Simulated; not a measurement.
## MgI2 (model structure): what the settings do to the optical spectrum

Settings are changed, step by step, from a base run on MgI2 (model structure). The cell was made here by substitution or stacking, whether or not such a phase is known.

Main program and level: unnamed code; DFT, PBE, plane-wave PAW, default files, scalar-relativistic, independent-particle optical response without local fields.

This is a report of a sequence of runs, with most program output left out.

## Step 1: Set-up

The cell holds 3 atoms: 2 I and 1 Mg. Cell: a = 4.323 Å, b = 4.323 Å, c = 30.600 Å, α = 90.0°, β = 90.0°, γ = 60.0°. All Cd replaced by Mg in a single layer of CdI2. Vacuum lies along c. The height across the vacuum is the one that the program set for its solve, not the one typed.

## Step 2: Relaxation

The structure was built or cut out here, so it is relaxed before any spectrum is computed.

This step: DFT, PBE, plane-wave PAW, default files, scalar-relativistic, relaxation.

Contents of input.yaml:

```yaml
crystal:
  lattice:
    - [4.32305862, 0.0, 0.0]
    - [2.16152931, 3.74387859, 0.0]
    - [0.0, 0.0, 19.42214369]
  atoms:
    - { symbol: I, position: [0.66666667, 0.66666667, 0.41246465] }
    - { symbol: I, position: [0.33333333, 0.33333333, 0.58753535] }
    - { symbol: Mg, position: [0.0, 0.0, 0.49998571] }
  periodic: [true, true, false]
kpoints:
  mp_grid: { grid: [7, 7, 1] }
scf:
  occupations: { method: fermi_dirac, width: 0.05 }
hamiltonian:
  xc: pbe
  pseudopotentials: { kind: paw }
output:
  forces: true
  stress: true
relax:
  f_tol: 0.02
  max_steps: 50
  cell: {}
```

Launch:

```bash
dft run input.yaml --threads 4 --pin off --max-ram 8192MiB --backend cpu --events-out ev --progress --plain --runs-dir out
```

Wall time 3.4 s (4 threads of AMD EPYC 9R45, shared host); peak memory 0.83 GiB; 12 s of CPU time.

With the open boundary the program solves in a cell lengthened to 30.6 Å along the normal; volumes below are of that cell.

Step by step:

```tsv
step	energy less that of the first step (eV)	largest force component (eV/Å)	volume (Å³)
1	0.0000	0.2832	495.27
2	-0.0292	0.1019	487.85
3	-0.0403	0.0330	479.83
4	-0.0454	0.0020	467.66
5*	-0.0449	0.0019	467.66
```

Relaxation steps marked * repeat the geometry before them on a plane-wave basis chosen anew for their cell, so energy and pressure can jump there.

Forces are held to the 12 operations that the run works with; a distortion that breaks them can't arise in this run.

```tsv
cell as run	before	after	change
a (Å)	4.323	4.201	-2.8 %
b (Å)	4.323	4.201	-2.8 %
```

The atoms that moved most (Å, along periodic axes as changes of fractional coordinates times the final cell, across vacuum about the mean position):

```tsv
atom	dx	dy	dz	length
I1	0.000	0.000	0.025	0.025
I2	0.000	0.000	-0.025	0.025
```

The relaxed structure:

```
I Mg
1.0
     4.20083    0.00000    0.00000
     2.10042    3.63803    0.00000
     0.00000    0.00000   30.60050
I Mg
2 1
Direct
  0.66667 0.66667 0.26259
  0.33333 0.33333 0.37210
  0.00000 0.00000 0.31735
```

The relaxation ends with a largest force component of 0.0019 eV/Å.

## Step 3: Spectrum

The spectrum is a sum over vertical transitions between filled and empty bands at the fixed density, so many empty bands are needed.

This step: DFT, PBE, plane-wave PAW, default files, scalar-relativistic, independent-particle optical response without local fields.

Contents of input.yaml:

```yaml
crystal:
  lattice:
    - [4.2008339643, 0.0, 0.0]
    - [2.1004169821, 3.6380289301, 0.0]
    - [0.0, 0.0, 18.35]
  atoms:
    - { symbol: I, position: [0.6666666667, 0.6666666667, 0.4086909954] }
    - { symbol: I, position: [0.3333333333, 0.3333333333, 0.5913090046] }
    - { symbol: Mg, position: [0.0, 0.0, 0.5] }
kpoints:
  mp_grid: { grid: [7, 7, 1] }
scf:
  occupations: { method: fixed }
hamiltonian:
  xc: pbe
  pseudopotentials: { kind: paw }
output:
  optics:
    e_range: [0, 20]
    de: 0.05
    sigma: 0.1
    nscf_kmesh: { grid: [15, 15, 1] }
    bands: { spectra_wanted_up_to: 20 }
```

Run time: 13 s. Hardware: 4 threads; peak memory 1.4 GiB.

This step gave:

| Property | Result |
| --- | --- |
| static polarisability along x | 2.118 Å |
| onset (0.5 % absorbance, or the direct gap if higher) | 3.995 eV |
| strongest absorbance peak | 7.278 eV |
| peak absorbance | 21.80 % |
| least direct gap on the mesh | 3.995 eV |
| bands summed | 106 |
| spectra valid up to | 26.77 eV |
| program's estimate of the k-sum error in Im epsilon | 0.08 % |
| electrons in the f-sum | 26.75 |

The absorbance of the free sheet, E ∥ x or y has structure finer than the step of the table below, so its rows give means over 0.5 eV, whole bins alone (the curve runs from 0 to 20 eV). Peaks (eV: height): 5.25: 16.4, 5.90: 19.3, 7.30: 21.7, 7.95: 17.7.

Absorbance of the free sheet, E ∥ x or y against photon energy; means over each step:

```tsv
photon energy (eV)	absorbance of the free sheet, E ∥ x or y (%)
3.5	4.1e-5
4.0	1.38
4.5	3.35
5.0	12.0
5.5	11.7
6.0	16.3
6.5	15.7
7.0	17.7
7.5	16.9
8.0	15.9
8.5	11.5
9.0	7.38
9.5	6.27
10.0	6.94
10.5	6.62
11.0	5.46
11.5	4.13
12.0	3.46
12.5	3.60
13.0	3.34
13.5	2.54
14.0	2.56
14.5	2.65
15.0	3.08
15.5	2.54
16.0	2.22
16.5	2.05
17.0	2.38
17.5	2.02
18.0	1.93
18.5	1.83
19.0	1.63
19.5	1.43
```

## Step 4: Biaxial strain, x -2.0 %, y -2.0 %

How does the response follow a deformation of the cell?

input.yaml, as its differences from that of step 3:

```diff
@@ -2,4 +2,4 @@
   lattice:
-    - [4.2008339643, 0.0, 0.0]
-    - [2.1004169821, 3.6380289301, 0.0]
+    - [4.116817285, 0.0, 0.0]
+    - [2.0584086425, 3.5652683515, 0.0]
     - [0.0, 0.0, 18.35]
@@ -10,3 +10,3 @@
 kpoints:
-  mp_grid: { grid: [7, 7, 1] }
+  mp_grid: { grid: [8, 8, 1] }
 scf:
```

The job ended after 12 s (4 threads; peak memory 1.4 GiB).

This step gave:

- static polarisability along x: 2.164 Å
- onset (0.5 % absorbance, or the direct gap if higher): 4.126 eV
- strongest absorbance peak: 7.303 eV
- peak absorbance: 22.68 %
- least direct gap on the mesh: 4.126 eV
- bands summed: 104
- spectra valid up to: 26.43 eV
- program's estimate of the k-sum error in Im epsilon: 0.09 %
- electrons in the f-sum: 26.93

The atoms keep their fractional positions in the strained cell; they aren't relaxed.

The absorbance of the free sheet has structure finer than the step of the table below, so its rows give means over 0.5 eV, whole bins alone (the curve runs from 0 to 20 eV). Peaks (eV: height): base run 5.25: 16.4, 5.90: 19.3, 7.30: 21.7, 7.95: 17.7; biaxial strain, x -2.0 %, y -2.0 % 5.40: 16.6, 5.95: 18.2, 7.30: 22.7, 8.20: 17.4.

The runs together. Absorbance of the free sheet against photon energy; means over each step:

```tsv
photon energy (eV)	base run (%)	biaxial strain, x -2.0 %, y -2.0 % (%)
3.5	4.1e-5	0
4.0	1.38	0.662
4.5	3.35	2.82
5.0	12.0	9.86
5.5	11.7	14.5
6.0	16.3	16.2
6.5	15.7	16.1
7.0	17.7	19.6
7.5	16.9	17.8
8.0	15.9	16.3
8.5	11.5	12.5
9.0	7.38	8.09
9.5	6.27	6.29
10.0	6.94	7.14
10.5	6.62	6.72
11.0	5.46	6.16
11.5	4.13	4.53
12.0	3.46	3.69
12.5	3.60	3.52
13.0	3.34	3.47
13.5	2.54	2.93
14.0	2.56	2.35
14.5	2.65	2.45
15.0	3.08	2.73
15.5	2.54	2.92
16.0	2.22	2.21
16.5	2.05	2.05
17.0	2.38	1.84
17.5	2.02	2.13
18.0	1.93	1.94
18.5	1.83	1.97
19.0	1.63	1.68
19.5	1.43	1.58
```

The static polarisability goes from 2.12 to 2.16 Å, the least direct gap goes from 3.99 to 4.13 eV, the onset goes from 3.99 to 4.13 eV and the strongest peak goes from 7.28 to 7.30 eV, at about the same cost.

## Step 5: Uniaxial strain, x -2.0 %

Deforming the cell changes overlaps and with them gaps and oscillator strengths.

input.yaml, the sections that differ from step 4:

```yaml
crystal:
  lattice:
    - [4.116817285, 0.0, 0.0]
    - [2.0584086425, 3.6380289301, 0.0]
    - [0.0, 0.0, 18.35]
  atoms:
    - { symbol: I, position: [0.6666666667, 0.6666666667, 0.4086909954] }
    - { symbol: I, position: [0.3333333333, 0.3333333333, 0.5913090046] }
    - { symbol: Mg, position: [0.0, 0.0, 0.5] }
output:
  optics:
    e_range: [0, 20]
    de: 0.05
    sigma: 0.1
    nscf_kmesh: { grid: [14, 14, 1] }
    bands: { spectra_wanted_up_to: 20 }
# kpoints, scf, hamiltonian: as in step 4
```

Run time: 24 s. Hardware: 4 threads; peak memory 1.9 GiB; 92 s of CPU time.

Read-outs, printed or worked out from the files:

* static polarisability along x: 2.138 Å
* onset (0.5 % absorbance, or the direct gap if higher): 4.022 eV
* strongest absorbance peak: 7.305 eV
* peak absorbance: 22.07 %
* least direct gap on the mesh: 4.022 eV
* bands summed: 105
* spectra valid up to: 26.61 eV
* electrons in the f-sum: 26.85

The atoms keep their fractional positions in the strained cell; they aren't relaxed.

The static polarisability goes from 2.12 to 2.14 Å, the least direct gap goes from 3.99 to 4.02 eV, the onset goes from 3.99 to 4.02 eV and the strongest peak goes from 7.28 to 7.31 eV, at 1.9 times the base run's time.

## Step 6: Cost and result

Times are for 4 threads of AMD EPYC 9R45, shared host. Results by setting:

```tsv
no.	run	static polarisability along x (Å)	onset (0.5 % absorbance, or the direct gap if higher) (eV)	strongest absorbance peak (eV)	time	memory (GiB)
1	spectrum	2.118	3.995	7.278	13 s	1.4
2	biaxial strain, x -2.0 %, y -2.0 %	2.164	4.126	7.303	12 s	1.4
3	uniaxial strain, x -2.0 %	2.138	4.022	7.305	24 s	1.9
```

## Step 7: Outcome

| Quantity | Value |
| --- | --- |
| static polarisability along x | 2.12 Å |
| onset (0.5 % absorbance, or the direct gap if higher) | 3.99 eV |
| strongest absorbance peak | 7.28 eV |
| peak absorbance | 21.8 % |

**Reading.** The static polarisability moves most in “biaxial strain, x -2.0 %, y -2.0 %” (+2 %). It changes by under 1 % in “uniaxial strain, x -2.0 %”. Lines 0.1 eV wide carry a tail of absorption under the direct gap, past the threshold already at 3.93 eV. Across the runs of step 6 the static polarisability along x runs from 2.12 Å (spectrum) to 2.16 Å (biaxial strain, x -2.0 %, y -2.0 %), while the wall time spans a factor of 2.0. Excitons and phonon-assisted transitions are missing, and so are local fields; PBE gaps are as a rule too small, which pulls the onset down and the polarisability up. In the base run ε includes the program's bounded estimate of what the bands above those summed add. Spin-orbit coupling is left out although heavy atoms are present. In the base run the cell is 18.4 Å high, and the in-plane polarisability is (ε − 1) times that height over 4π; a run in another cell uses its own height.

[Logs are printed without paths, hosts, clocks, repeated set-up lines and the standing remarks that a program may print on its own settings, such as how far it seeks lower states.]

[Hosts, paths, dates, database ids (printed as entryN), source tags and the programs' standing remarks are cut or masked in the printed files.]
